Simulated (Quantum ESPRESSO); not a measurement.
Records of electronic-structure calculations.

### BAs (F-43m): converging a phonon run

The structure is cubic, space group F-43m (No. 216). The conventional cell has a = 4.732 Å, b = 4.732 Å, c = 4.732 Å, α = 90.00°, β = 90.00°, γ = 90.00°. Nearest to B lie 4 As at 2.05 Å. Nearest to As lie 4 B at 2.05 Å. Farther neighbours are not listed.

* method: DFT LDA, scalar-relativistic, plane waves, PseudoDojo norm-conserving pseudopotentials
* program: Quantum ESPRESSO 7.5
* settings of one run: cutoff 88 Ry, 12×12×12 k-mesh, fixed occupations, response threshold 1.00e-18, field response on, q point (0, 0, 0)
* notes: These are harmonic frequencies at zero temperature: anharmonic shifts and linewidths and thermal expansion are left out.
* space group after relaxation: F-43m
* volume per atom: 13.2 Å³
* gap on the k-mesh: 1.12 eV
* highest optical zone-centre mode (no LO-TO term): 700.6 cm⁻¹
* highest mode moved by the LO-TO term: 704.8 cm⁻¹
* mean high-frequency dielectric constant: 9.63
* largest Born charge in size (third of the trace): 0.541 e
* mean static dielectric constant: 9.75
* imaginary optical modes at the zone centre (no q mesh in this session): none
* shift between the two tightest values of k divisions: 0 cm⁻¹

The step to the tightest k divisions moves no mode (acoustic ones at Γ apart) by more than 0.05 cm⁻¹, and from k divisions 8 on these modes hold within 1 cm⁻¹ of the tightest run. Over the series in k divisions the highest listed mode runs from 700.6 to 715.0 cm⁻¹ and the CPU time spans a factor of 17.

Measured cost of this study's runs, whether or not they are used above (LDA, BAs, 2 atoms), on shared hosts:

| program | run | k-mesh | cutoff | hardware | runs | wall time |
| --- | --- | --- | --- | --- | --- | --- |
| Quantum ESPRESSO's pw.x | SCF | 4×4×4 to 16×16×16 | 88 Ry | 4 MPI ranks of Arm Neoverse V1 | 8 | 2.1 to 22 s each |
| Quantum ESPRESSO's pw.x | cell relaxation | 10×10×10 | 106 Ry | 4 MPI ranks of Arm Neoverse V1 | 1 | 47 s |
| Quantum ESPRESSO's ph.x | phonons by linear response | 12×12×12 to 16×16×16 | 88 Ry | 4 MPI ranks of Arm Neoverse V1 | 4 | 3.8 to 7.8 min each |
| Quantum ESPRESSO's dynmat.x | zone-centre modes, IR and Raman | 12×12×12 | 88 Ry | 1 thread of Arm Neoverse V1 | 2 | 0.45 to 0.47 s each |
| Quantum ESPRESSO's ph.x | phonons by linear response (altered settings) | 4×4×4 to 10×10×10 | 88 Ry | 4 MPI ranks of Arm Neoverse V1 | 4 | 28 s to 2.5 min each |

Each time is that of one step. Some steps read the files of earlier runs, which need not all be listed here.

[Hosts, paths, dates, database ids (printed as entryN), source tags and the programs' standing remarks are cut or masked in the printed files.]
